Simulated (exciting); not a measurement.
Two BSE runs for the O K edge of AlBiO3, space group Pm-3m. Run A: exciting, all-electron LAPW+lo, LDA, exchange and screened direct term (singlet BSE), 4×4×4 shifted k points, 21 conduction bands, |G+q| up to 3 bohr⁻¹, full RPA screening with nempty = 44, Lorentzian half width 0.45 eV. Run B has a fault in its input.

Energy from the Kohn–Sham onset, core level to the lowest empty state found on the meshes used; one zero for both, scaled to A's maximum:

```csv
E (eV),A,B
-4.5,0.02,0.01
-4.0,0.02,0.01
-3.5,0.02,0.01
-3.0,0.02,0.02
-2.5,0.03,0.02
-2.0,0.04,0.03
-1.5,0.05,0.04
-1.0,0.07,0.05
-0.5,0.12,0.08
0.0,0.23,0.17
0.5,0.50,0.36
1.0,0.84,0.61
1.5,1.00,0.77
2.0,0.97,0.79
2.5,0.74,0.63
3.0,0.49,0.41
3.5,0.30,0.25
4.0,0.19,0.14
4.5,0.12,0.08
5.0,0.10,0.05
5.5,0.10,0.03
6.0,0.14,0.02
6.5,0.27,0.02
7.0,0.38,0.01
7.5,0.40,0.01
8.0,0.55,0.01
8.5,0.49,0.01
9.0,0.53,0.01
9.5,0.66,0.01
10.0,0.78,0.01
10.5,0.80,0.00
11.0,0.77,0.00
11.5,0.66,0.00
12.0,0.56,0.00
12.5,0.46,0.00
13.0,0.47,0.00
13.5,0.52,0.00
14.0,0.50,0.00
14.5,0.42,0.00
15.0,0.30,0.00
15.5,0.25,0.00
16.0,0.22,0.00
16.5,0.20,0.00
17.0,0.19,0.00
17.5,0.21,0.00
18.0,0.27,0.00
```

**Question.** What most likely went wrong in run B?

Far too few conduction bands in the BSE (conduction bands from 21 to 3). Against run A the r.m.s. difference is 78 %. The highest maximum lies at 1.9 eV (0.80), against 1.4 eV (1.00). Transitions to the missing bands are absent and can't mix into the lines that are left. Other settings could leave a like mark; this is the change that was made.

Run times and hardware (exciting, LDA, LAPW, AlBiO3, 5 atoms, k-mesh 4×4×4), all on 4 MPI ranks of Intel Xeon at 2.50GHz (Skylake/Cascade Lake), shared host:

| run | empty bands | wall time |
| --- | --- | --- |
| SCF | – | 98 s |
| core-level BSE | 21 | 29 min |
| core-level BSE, from stored matrix elements (altered settings) | 3 | 4.3 min |

Each time is that of one step. Some steps read the files of earlier runs, which need not all be listed here.

[Banner, clock and machine lines of the logs are left out without a mark of their own.]

[Logs are printed without paths, hosts, clocks, repeated set-up lines and the standing remarks that a program may print on its own settings, such as how far it seeks lower states.]

[Hosts, paths, dates, database ids (printed as entryN), source tags and the programs' standing remarks are cut or masked in the printed files.]
